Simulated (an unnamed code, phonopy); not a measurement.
## GaCo: zero-point energy against volume, fitted and tested on a withheld row

System: GaCo, 1 Ga and 1 Co in the cell, space group Pm-3m. From the study “GaCo (Pm-3m): a volume series of phonon spectra”.

Method: DFT PBEsol, scalar-relativistic, plane waves, PAW (unnamed code). Settings shared by all rows: cutoff 420 eV. The run has no spin polarisation although the cell holds an element with an open d or f shell; a magnetic state could change the volume and the force constants.

The table, with one value held back:

| volume (Å³/atom) | zero-point energy (meV/atom) |
| --- | --- |
| 11.106 | 38.370 |
| 11.278 | 37.178 |
| 11.45 | ? |
| 11.622 | 34.869 |
| 11.793 | 33.749 |
| 12.022 | 32.286 |

Choose a law, fit it, and give the withheld zero-point energy (volume = 11.45 Å³/atom).

**Law.** The zero-point energy is half the sum of ħω, so with a mean Grüneisen parameter its logarithm is a straight line in u = ln(V/11.622). In symbols, ln E_zp = c0 + c1 u, with zero-point energy in meV/atom.

**Fit.** Least squares on 5 rows: the means are -0.0054032 for u and 3.56164 for ln E_zp; the sums about the means are Sxx = 0.00417757 and Sxy = -0.00908251. So c1 = Sxy/Sxx = -2.17412 and c0 = 3.56164 − c1 × (-0.0054032) = 3.54989.

| volume (Å³/atom) | u | ln E_zp | computed | fit | computed − fit |
| --- | --- | --- | --- | --- | --- |
| 11.106 | -0.045414 | 3.6473 | 38.370 | 38.4218 | -0.0518 |
| 11.278 | -0.030046 | 3.6157 | 37.178 | 37.1593 | 0.0187 |
| 11.622 | 0 | 3.5516 | 34.869 | 34.8095 | 0.0595 |
| 11.793 | 0.014606 | 3.5190 | 33.749 | 33.7215 | 0.0275 |
| 12.022 | 0.033838 | 3.4746 | 32.286 | 32.3406 | -0.0546 |

The slope gives a mean γ = −c1 = 2.17, weighted by frequency.

**Prediction.** At volume = 11.45 Å³/atom, u = -0.01491, the fit gives ln E_zp = 3.5823, so the law predicts 35.9564 meV/atom. The computed value is 36.011 meV/atom, 0.0546 above the prediction (0.2 % of it). The row lies between fitted rows, so this is an interpolation.

Wall times in the study that this comes from, which may hold more runs than are used here (unnamed code, GaCo, 2 atoms, cutoff 420 eV), all on 4 threads of Arm Neoverse V2, shared host:

| run | level | k-mesh | q-mesh | runs | wall time |
| --- | --- | --- | --- | --- | --- |
| SCF | PBEsol, spin-polarised | 6×6×6 | – | 1 | 3.4 s |
| cell relaxation | PBEsol | 14×14×14 | – | 1 | 4.2 s |
| cell relaxation | PBEsol | 16×16×16 | – | 1 | 3.7 s |
| DFPT phonons | PBEsol | 16×16×16 | 4×4×4 | 6 | 6.5 to 6.9 min each |
| SCF | PBEsol | 16×16×16 | – | 6 | 0.94 to 1.8 s each |

[Hosts, paths, dates, database ids (printed as entryN), source tags and the programs' standing remarks are cut or masked in the printed files.]

[A step with changed settings may run another functional than the one named; its input shows which.]
